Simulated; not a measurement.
**Sharvin conductance of Ag (R-3m)**

Is Ag (R-3m) a good ballistic conductor along one low-index direction?

Calculated with an electronic-structure code; plane-wave DFT, LDA, fully relativistic PAW files, spin-orbit coupling; ballistic transport by layer matching (Landauer), zero bias.

This is not the structure that Ag takes at ambient pressure and room temperature (fcc); it is a model or a phase of other conditions.

**1. The starting structure**

Symmetry: R-3m, No. 166, trigonal system. Conventional cell: a = 2.946 Å, b = 2.946 Å, c = 21.614 Å, α = 90.00°, β = 90.00°, γ = 120.00°. Nearest to Ag lie 12 Ag at 2.94 to 2.95 Å. Ag has 12 Ag at 2.94 to 2.95 Å nearest.

**2. The bulk crystal**

A single point of the primitive cell comes first: the pressure and the density of states show where the cell and the Fermi level stand.

Contents of input.yaml:

```yaml
crystal:
  lattice:
    - [1.4730471633, 0.8504641763, 7.20465]
    - [-1.4730471633, 0.8504641763, 7.20465]
    - [0.0, -1.7009283525, 7.20465]
  atoms:
    - { symbol: Ag, position: [1.0, 0.0, 0.0] }
    - { symbol: Ag, position: [0.777719, 0.777719, 0.777719] }
    - { symbol: Ag, position: [0.222281, 0.222281, 0.222281] }
hamiltonian:
  xc: lda
  pseudopotentials: { kind: paw_fr }
scf:
  occupations: { method: fermi_dirac, width: 0.1 }
magnetization:
  noncollinear: true
  spin_orbit: true
kpoints:
  mp_grid: { grid: [16, 16, 16] }
output:
  dos: { projected: false, e_range: [-8, 6], de: 0.05 }
  forces: true
  stress: true
```

Launch:

```sh
$ dft run input.yaml --threads 4 --pin off --max-ram 8192MiB --backend cpu --events-out ev --progress --plain --runs-dir out
```

Numbers of over 12 decimals in the logs are rounded to 6 here.

Log:

```text
basis.fft_grid_basis auto: the FFT boxes are laid along the combinations [[1, 0, -1], [0, 1, -1], [0, 0, 1]] of the cell's own vectors, 2.946, 2.946 and 7.403 Å long. The dense box has 20×20×50 points. Along the cell's own vectors, as sized, it would have 50×50×50, 6.25 times as many. Of the 12 symmetry operations that the crystal satisfies within crystal.symmetry.tolerance (time reversal apart; of a slab, those that [...]
Engine: dft, x86_64-unknown-linux-gnu
Pseudopotentials: kind: paw_fr
Pseudopotential: Ag, paw_fr, valence charge 19, recommended cutoff 420 eV (normal), Ag.paw#standard-fr
Functional definition: SPW92
  exchange = slater_x
  correlation = pw_c
non-collinear run that drives no moment, with spin-orbit: no starting moment large enough to seed its density (crystal.atoms[].spin), no starting occupations that ask for one, no magnetisation constraint and no magnetic field, so the semilocal B_xc is pinned to zero
Crystal: 3 atoms, lattice volume = 54.155 Å³
Basis set: ecut = 420 eV, 1057 PW (Γ), FFT grids on a1−a3, a2−a3, a3
Bands: 70, of which v1, the nominal top of the filled ones, is band 57 counted from 1 (56 counted from 0)
Symmetry: 12 space group operations + 12 with time reversal
Magnetic group: BNS 166.98 (UNI 1328), of the structure as read, at distance tolerance 3.8e-5 Å
k-points: 417 of 4096
Projection manifold: j_resolved (fully-relativistic pseudo-atomic orbitals)
Non-local potential: Ag, projectors of the file, l = 0: 3, l = 1: 4, l = 2: 4, l = 3: 2
PAW form: soft (Blöchl's): semilocal exchange-correlation on the pseudo side does not see the compensation charge
PAW frozen core: Ag, regenerated for the run's functional, and the local potential with it (the file was generated under x = pbe(κ = 0.804, μ = 0.219515), c = pbe(β = 0.066725))
PAW one-centre angular grid: Ag, 590 points (default); XC on 64 Gauss nodes
Initial density: superposition of atomic densities (chi_scale 0.1, normalization cell)
Initial wavefunctions: pseudopotential atomic-orbital guess
Functional: x = slater, c = lda
SCF iter   1: F=—  HF=-22382.148408 eV  |F-HF|=—  |Δ(HF+E_count)|=         —  Δρ=8.10e-2  dr2=3.84e0  dr2_m=0.00e0 (ungated)  ethr=3.10e-3  |M|=0.00e0 ∫|m|=0.00e0 μB  |m|>n=0.0e0 m-floor=0.0e0 τ_xc=0.0e0  β_m=0.30  ⟨swp⟩=7.9  Hψ=70662  notcnv=0  defer=660
preconditioner: auto → Kerker (q_TF=auto, 2.752 Å⁻¹)  [metal: Δε(μ)=0.002 eV  Ē_g=10.529 eV  σ=0.100 eV  W_gap=0.01  n_scr=24 (ndim 8)  ℏωp=29.0 eV  f_vac=0.000  D(μ)=0.99/eV (n_scr^D=4)]
spin=Noncollinear: Kerker preconditioning applied to the charge; magnetization (m_x, m_y, m_z) channels mix plain (no charge-response kernel on spin).
SCF iter   2: F=—  HF=-22381.426751 eV  |F-HF|=—  |Δ(HF+E_count)|=   7.22e-1  Δρ=4.57e-2  dr2=1.31e0  dr2_m=0.00e0 (ungated)  ethr=3.10e-3  |M|=0.00e0 ∫|m|=0.00e0 μB  |m|>n=0.0e0 m-floor=0.0e0 τ_xc=0.0e0  β_m=0.49  ⟨swp⟩=3.0  Hψ=25190  notcnv=0  defer=2108
SCF iter   3: F=—  HF=-22381.046150 eV  |F-HF|=—  |Δ(HF+E_count)|=   3.81e-1  Δρ=1.27e-2  dr2=5.10e-2  dr2_m=0.00e0 (ungated)  ethr=2.29e-3  |M|=0.00e0 ∫|m|=0.00e0 μB  |m|>n=0.0e0 m-floor=0.0e0 τ_xc=0.0e0  β_m=0.74  ⟨swp⟩=2.0  Hψ=21849  notcnv=0  defer=2112
SCF iter   4: F=—  HF=-22381.034394 eV  |F-HF|=—  |Δ(HF+E_count)|=   1.18e-2  Δρ=1.64e-3  dr2=1.04e-3  dr2_m=0.00e0 (ungated)  ethr=8.95e-5  |M|=0.00e0 ∫|m|=0.00e0 μB  |m|>n=0.0e0 m-floor=0.0e0 τ_xc=0.0e0  β_m=0.87  ⟨swp⟩=2.7  Hψ=29753  notcnv=0  defer=2102
SCF iter   5: F=—  HF=-22381.034469 eV  |F-HF|=—  |Δ(HF+E_count)|=   7.45e-5  Δρ=6.26e-4  dr2=1.40e-4  dr2_m=0.00e0 (ungated)  ethr=1.82e-6  |M|=0.00e0 ∫|m|=0.00e0 μB  |m|>n=0.0e0 m-floor=0.0e0 τ_xc=0.0e0  β_m=0.94  ⟨swp⟩=2.4  Hψ=19914  notcnv=0  defer=2102
SCF iter   6: F=—  HF=-22381.034469 eV  |F-HF|=—  |Δ(HF+E_count)|=   1.14e-7  Δρ=1.78e-4  dr2=1.53e-5  dr2_m=0.00e0 (ungated)  ethr=2.46e-7  |M|=0.00e0 ∫|m|=0.00e0 μB  |m|>n=0.0e0 m-floor=0.0e0 τ_xc=0.0e0  β_m=0.97  ⟨swp⟩=2.2  Hψ=21763  notcnv=0  defer=2102
SCF iter   7: F=—  HF=-22381.034470 eV  |F-HF|=—  |Δ(HF+E_count)|=   7.47e-7  Δρ=6.85e-5  dr2=2.31e-6  dr2_m=0.00e0 (ungated)  ethr=2.68e-8  |M|=0.00e0 ∫|m|=0.00e0 μB  |m|>n=0.0e0 m-floor=0.0e0 τ_xc=0.0e0  β_m=0.86  ⟨swp⟩=2.1  Hψ=20944  notcnv=0  defer=2102
SCF iter   8: F=—  HF=-22381.034469 eV  |F-HF|=—  |Δ(HF+E_count)|=   4.67e-7  Δρ=2.01e-5  dr2=1.91e-7  dr2_m=0.00e0 (ungated)  ethr=4.05e-9  |M|=0.00e0 ∫|m|=0.00e0 μB  |m|>n=0.0e0 m-floor=0.0e0 τ_xc=0.0e0  β_m=0.93  ⟨swp⟩=2.0  Hψ=24101  notcnv=0  defer=2102
SCF iter   9: F=-22381.034469 eV  HF=-22381.034469 eV  |F-HF|=6.55e-10  |Δ(HF+E_count)|=   1.79e-8  Δρ=3.01e-6  dr2=4.61e-9  dr2_m=0.00e0 (ungated)  ethr=1.75e-10  |M|=0.00e0 ∫|m|=0.00e0 μB  |m|>n=0.0e0 m-floor=0.0e0 τ_xc=0.0e0  ⟨swp⟩=8.8  Hψ=54587  notcnv=0
SCF 1 converged in 9 iterations: F = -22381.034469 eV  dr2 = 4.61e-9
  greatest PAW one-centre occupation: 1.002 electrons in one spin orbital (limit 2), on the Ag atom at site 0 (counted from 0), in its partial waves of l = 0
SCF converged after 9 iterations
Magnetization: |M| = 0.0000 μB,  M = (+0.0000, +0.0000, +0.0000) μB
Absolute magnetization: 0.0000 μB (∫|m|)
  site 0: m = (+0.0000, +0.0000, +0.0000) μB, |m| = 0.0000 μB  (R = 1.21 Å)
  site 1: m = (+0.0000, +0.0000, +0.0000) μB, |m| = 0.0000 μB  (R = 1.21 Å)
  site 2: m = (+0.0000, +0.0000, +0.0000) μB, |m| = 0.0000 μB  (R = 1.21 Å)
Free energy (F): -22381.034469 eV
Harris-Foulkes:  -22381.034469 eV  (|F-HF|=6.55e-10)
Internal energy: -22381.006557 eV  (E = F + TS)
E sigma→0 (E₀):  -22381.020513 eV
Entropy (-TS):   -0.027912 eV (-9.304 meV/atom)
Fermi energy:    15.665992 eV
--- Per-component energies (eV) ---
  E_band       = -785.490145
  E_kinetic    = 1579.768805
  E_local      = -6856.052641  (includes V_loc(G=0)·N_el)
  E_nonlocal   = 255.098831
  E_hartree    = 3087.623208
  E_xc         = -549.613007
  E_vxc        = -701.937070  (∫ρ·V_xc dr)
  E_paw        = -11315.039368  (= ΣΔE_a)
  E_vpaw       = -1237.615563  (= ΣTr[D̂ρ^β])
  E_aug_tail   = 0.000812  (compensation charges beyond the density's cutoff)
  E_ewald      = -8584.979879
  E_core_change = 2.186683  (= ΣΔE_core)
  E_smearing   = -0.027912  (= −TS)
  E_closure    = -0.000000  (closes the sum)
  Σ components = -22381.034469   (vs F -22381.034469, Δ=0.00e0)
--- Forces (eV/Å), atoms counted from 1 ---
  atom   1  Ag     0.00000000    -0.00000000     0.00000000
  atom   2  Ag     0.00000000    -0.00000000    -0.00647716
  atom   3  Ag     0.00000000     0.00000000     0.00647716
  max |Σ_I F_I| component: 2.60e-18 eV/Å
--- Stress (GPa, compression-positive) ---
      -11.840790       0.000000      -0.000000
        0.000000     -11.840790       0.000000
       -0.000000       0.000000     -11.766282
  P = ⅓ Tr σ = -11.8160 GPa (-118.160 kbar)
--- Band table (eV; the first three rows and the last of 417) ---
  k-point 0: bands = [... 53 lower, 12.6343, 12.6453, 12.6453, 12.6875, 12.6875, 12.7299, 12.7299, 23.2548, ... 9 higher]
  k-point 1: bands = [... 53 lower, 12.5475, 12.6303, 12.6303, 13.0131, 13.0131, 13.2093, 13.2093, 23.0872, ... 9 higher]
  k-point 2: bands = [... 53 lower, 12.5549, 12.6339, 12.6339, 13.4190, 13.4190, 13.8967, 13.8967, 23.0614, ... 9 higher]
  k-point 416: bands = [... 53 lower, 12.3041, 12.6535, 12.6535, 12.8989, 12.8989, 15.3973, 15.3973, 18.9455, ... 9 higher]
```

It took 48 s on 4 threads of Intel Xeon Platinum 8488C (Sapphire Rapids), shared host; peak memory 2.1 GiB.

Numbers from this step:

| Item | Value |
| --- | --- |
| free energy | -22381.0345 eV |
| energy at zero smearing | -22381.0205 eV |
| Fermi energy | 15.67 eV |
| pressure | -11.82 GPa |

The density of states has structure finer than the step of the table below, so its rows give means over 0.5 eV, whole bins alone (the curve runs from -8 to 5.95 eV). Peaks (eV: height): -5.50: 12.3, -5.00: 10.7, -4.80: 14.1, -4.55: 10.8, -4.00: 12.4, -3.85: 11.5, -2.85: 12.9.

Cut short of the highest computed levels, where the bands run out. Density of states against energy, zero at the Fermi level; means over each step:

| energy (eV) | density of states (states/eV a cell) |
| --- | --- |
| -7.5 | 0.0238 |
| -7.0 | 0.204 |
| -6.5 | 0.381 |
| -6.0 | 3.10 |
| -5.5 | 9.79 |
| -5.0 | 9.05 |
| -4.5 | 8.06 |
| -4.0 | 9.76 |
| -3.5 | 8.81 |
| -3.0 | 10.8 |
| -2.5 | 2.56 |
| -2.0 | 0.722 |
| -1.5 | 0.720 |
| -1.0 | 0.739 |
| -0.5 | 0.793 |
| 0.0 | 0.896 |
| 0.5 | 0.837 |
| 1.0 | 0.825 |
| 1.5 | 0.788 |
| 2.0 | 0.878 |
| 2.5 | 0.733 |
| 3.0 | 0.601 |
| 3.5 | 0.669 |
| 4.0 | 0.687 |
| 4.5 | 0.907 |
| 5.0 | 1.22 |
| 5.5 | 1.28 |

The pressure of -12 GPa shows that this functional would shrink the cell, by an amount that the stiffness sets; the lattice is kept as given.

**3. Current along the normal of (001)**

The cell is set up so that its first two vectors span the (001) plane. A perfect crystal passes every channel, so the count of right-moving states at the Fermi level is the result. The mesh across the current, 28×28, is finer than the density's, because channels open and close sharply across the zone. Energies from -0.27 to 0.27 eV in steps of 0.036 eV cover the slope of the Fermi function at 300 K, so the program can form a conductance.

This run holds the same structure in another cell (a 7.403 → 2.946 Å, b 7.403 → 2.946 Å, α 23.0 → 101.5°, β 23.0 → 78.5°, γ 23.0 → 120.0°).

input.yaml, the sections that differ from step 2:

```yaml
crystal:
  lattice:
    - [2.9460943266, 0.0, 0.0]
    - [-1.4730471633, 2.5513925288, 0.0]
    - [1.4730471633, -0.8504641763, 7.20465]
  atoms:
    - { symbol: Ag, position: [0.0, 0.0, 0.0] }
    - { symbol: Ag, position: [0.222281, 0.777719, 0.333157] }
    - { symbol: Ag, position: [0.777719, 0.222281, 0.666843] }
kpoints:
  mp_grid: { grid: [15, 15, 6] }
output:
  transmission:
    leads: [[0, 0]]
    kmesh: [28, 28]
    e_range: [-0.27, 0.27]
    de: 0.036
# hamiltonian, scf, magnetization: as in step 2
```

Log:

```text
Warning: crystal.symmetry: narrowed to the stabiliser of the k-point mesh — unitary ops 12 → 4, anti-unitary 12 → 4; excluded 16 operations that carry a point of the 15×15×6 mesh (shift [0, 0, 0]) off the mesh (the run samples exactly the mesh kpoints.mp_grid names, as under crystal.symmetry.detect: false, and its converged state has the mesh's symmetry, not the crystal's; ε∞, the Born charges and the force constants [...]
[...]
Crystal: 3 atoms, lattice volume = 54.155 Å³
Basis set: ecut = 420 eV, 1057 PW (Γ)
Bands: 70, of which v1, the nominal top of the filled ones, is band 57 counted from 1 (56 counted from 0)
Symmetry: 4 space group operations + 4 with time reversal
k-points: 368 of 1350
Projection manifold: j_resolved (fully-relativistic pseudo-atomic orbitals)
[...]
SCF iter   1: F=—  HF=-22382.151500 eV  |F-HF|=—  |Δ(HF+E_count)|=         —  Δρ=8.12e-2  dr2=3.86e0  dr2_m=0.00e0 (ungated)  ethr=3.10e-3  |M|=0.00e0 ∫|m|=0.00e0 μB  |m|>n=0.0e0 m-floor=0.0e0 τ_xc=0.0e0  β_m=0.30  ⟨swp⟩=7.8  Hψ=62078  notcnv=0  defer=594
[...]
SCF iter   9: F=-22381.032484 eV  HF=-22381.032484 eV  |F-HF|=1.04e-9  |Δ(HF+E_count)|=   3.26e-8  Δρ=3.00e-6  dr2=4.65e-9  dr2_m=0.00e0 (ungated)  ethr=1.75e-10  |M|=0.00e0 ∫|m|=0.00e0 μB  |m|>n=0.0e0 m-floor=0.0e0 τ_xc=0.0e0  ⟨swp⟩=2.0  Hψ=24869  notcnv=0
SCF 1 converged in 9 iterations: F = -22381.032484 eV  dr2 = 4.65e-9
[...]
transmission: 198 of 1899 steps passed
transmission: 387 of 1899 steps passed
[...]
transmission: 1899 of 1899 steps passed
SCF converged after 9 iterations
Magnetization: |M| = 0.0000 μB,  M = (+0.0000, +0.0000, +0.0000) μB
Absolute magnetization: 0.0000 μB (∫|m|)
  site 0: m = (+0.0000, +0.0000, +0.0000) μB, |m| = 0.0000 μB  (R = 1.21 Å)
  site 1: m = (+0.0000, +0.0000, +0.0000) μB, |m| = 0.0000 μB  (R = 1.21 Å)
  site 2: m = (+0.0000, +0.0000, +0.0000) μB, |m| = 0.0000 μB  (R = 1.21 Å)
Free energy (F): -22381.032484 eV
[...]
Internal energy: -22381.003280 eV  (E = F + TS)
E sigma→0 (E₀):  -22381.017882 eV
Entropy (-TS):   -0.029204 eV (-9.735 meV/atom)
Fermi energy:    15.733191 eV
[...]
--- Band table (eV; the first three rows and the last of 368) ---
  k-point 0: bands = [... 53 lower, 12.6344, 12.6418, 12.6418, 12.6884, 12.6884, 12.7306, 12.7306, 23.2541, ... 9 higher]
  k-point 1: bands = [... 53 lower, 12.5451, 12.5672, 12.5672, 12.8035, 12.8035, 13.6482, 13.6482, 21.3450, ... 9 higher]
  k-point 2: bands = [... 53 lower, 12.4061, 12.6285, 12.6285, 12.8727, 12.8727, 14.7810, 14.7810, 19.7235, ... 9 higher]
  k-point 367: bands = [... 53 lower, 13.1031, 15.5553, 15.5553, 15.7731, 15.7731, 17.5814, 17.5814, 20.0503, ... 9 higher]
--- Transmission ---
  basis      : 61 plane waves across, 9 finite elements along
  points     : 211, standing for a mesh of 28 x 28
  filling    : by the input's occupations and mesh, since the crystals that have channels conduct as metals do. If one of these is a semiconductor, that mesh has misplaced its level
  energies   : 16 from -0.270000 to 0.270000 eV about the Fermi level, 0.036000 eV apart; the leads are filled to 0.000000 eV, and channels, transmission and decay are at 0.018000 eV
  crystal 0  : Ag3, at the sites [0, 0], period 7.2046 Å: whole cells are its period
    offset         : up to 0.0000 Å between an atom of the period and one for which it stands
    filled         : 28.2 meV over the level at which it is neutral
    channels       : 1.538265e0 of both spins
    conductance    : 7.9952e14 S/m² at 300 K; may be off by some 0.0 % by where its bands' edges are placed, 4.4 % from the k-mesh, 0.5 % from the distance to neutral
    slowest decay  : 0.0010 /Å at (0.3929, 0.1071)
```

Wall time 5 min (4 threads); peak memory 1.9 GiB.

Numbers from this step:

```
free energy                                : -22381.0325 eV
energy at zero smearing                    : -22381.0179 eV
Fermi energy                               : 15.73 eV
cell area                                  : 7.517 Å²
ballistic conductance of the lead          : 8.00e14 S/m²
estimated errors of the lead's conductance : 0, 4.4, 0.5 % (band edges, k-mesh, distance from neutral)
lead conductance per cell                  : 0.7756 G₀
```

Both spins together. The open channels, zone mean, lead by energy, zero at the Fermi level:

| energy (eV) | open channels, zone mean, lead |
| --- | --- |
| -0.270 | 1.56 |
| -0.234 | 1.56 |
| -0.198 | 1.55 |
| -0.162 | 1.53 |
| -0.126 | 1.56 |
| -0.090 | 1.56 |
| -0.054 | 1.49 |
| -0.018 | 1.55 |
| 0.018 | 1.54 |
| 0.054 | 1.60 |
| 0.090 | 1.61 |
| 0.126 | 1.61 |
| 0.162 | 1.63 |
| 0.198 | 1.66 |
| 0.234 | 1.65 |
| 0.270 | 1.68 |

Open channels over k1 and k2. At -0.0180 eV from the Fermi level (the log's summary may quote the solved energy on the other side of it), spin spinor.

Ten even steps from '0' (0.00) to '9' (2.00), each cell a mean:
```
9999999999999999200000000000
9999999999999999940000000000
9999999993999999996000000000
9999999998999999999800000000
9999999999999999999992000000
9999999999999999999999500000
9999299999999999999299970000
9999999999999999999999999100
9999999999999699999999999930
9999999999994044999999999995
9999999999997000999999999999
9799999999999220299999999999
9059999999999994999999999999
9003999999999999999999999999
9000199992999999999999992999
9000007999999999999999999999
9000000599999999999999999999
9000000029999999999999999999
9000000000899999999299999999
9000000000069999999999999999
9000000000004999999999999999
9777777777777999999999999999
```
Columns: k1 (b1) from -0.5 to 0.464; rows upwards: k2 (b2) from -0.5 to 0.464.

Spin spinor, k parallel (0, 0); listed up to 1.5 Å⁻¹. Table of Im kz of the slowest decaying states by energy, zero at the Fermi level:

| energy (eV) | decay 1 (Å⁻¹) | decay 2 (Å⁻¹) | decay 3 (Å⁻¹) | decay 4 (Å⁻¹) |
| --- | --- | --- | --- | --- |
| -0.270 | 0.0417 | 0.940 | 0.943 | 0.991 |
| -0.234 | 0.0518 | 0.943 | 0.946 | 0.993 |
| -0.198 | 0.0600 | 0.946 | 0.949 | 0.996 |
| -0.162 | 0.0670 | 0.949 | 0.951 | 0.998 |
| -0.126 | 0.0732 | 0.952 | 0.954 | 1.00 |
| -0.090 | 0.0788 | 0.955 | 0.957 | 1.00 |
| -0.054 | 0.0838 | 0.958 | 0.959 | 1.01 |
| -0.018 | 0.0885 | 0.960 | 0.962 | 1.01 |
| 0.018 | 0.0928 | 0.963 | 0.964 | 1.01 |
| 0.054 | 0.0967 | 0.966 | 0.967 | 1.01 |
| 0.090 | 0.100 | 0.968 | 0.969 | 1.01 |
| 0.126 | 0.104 | 0.971 | 0.971 | 1.02 |
| 0.162 | 0.107 | 0.973 | 0.974 | 1.02 |
| 0.198 | 0.110 | 0.976 | 0.976 | 1.02 |
| 0.234 | 0.113 | 0.978 | 0.978 | 1.02 |
| 0.270 | 0.116 | 0.980 | 0.981 | 1.03 |

[end of part 1 of 2]

[Logs are printed without paths, hosts, clocks, repeated set-up lines and the standing remarks that a program may print on its own settings, such as how far it seeks lower states.]

[Hosts, paths, dates, database ids (printed as entryN), source tags and the programs' standing remarks are cut or masked in the printed files.]
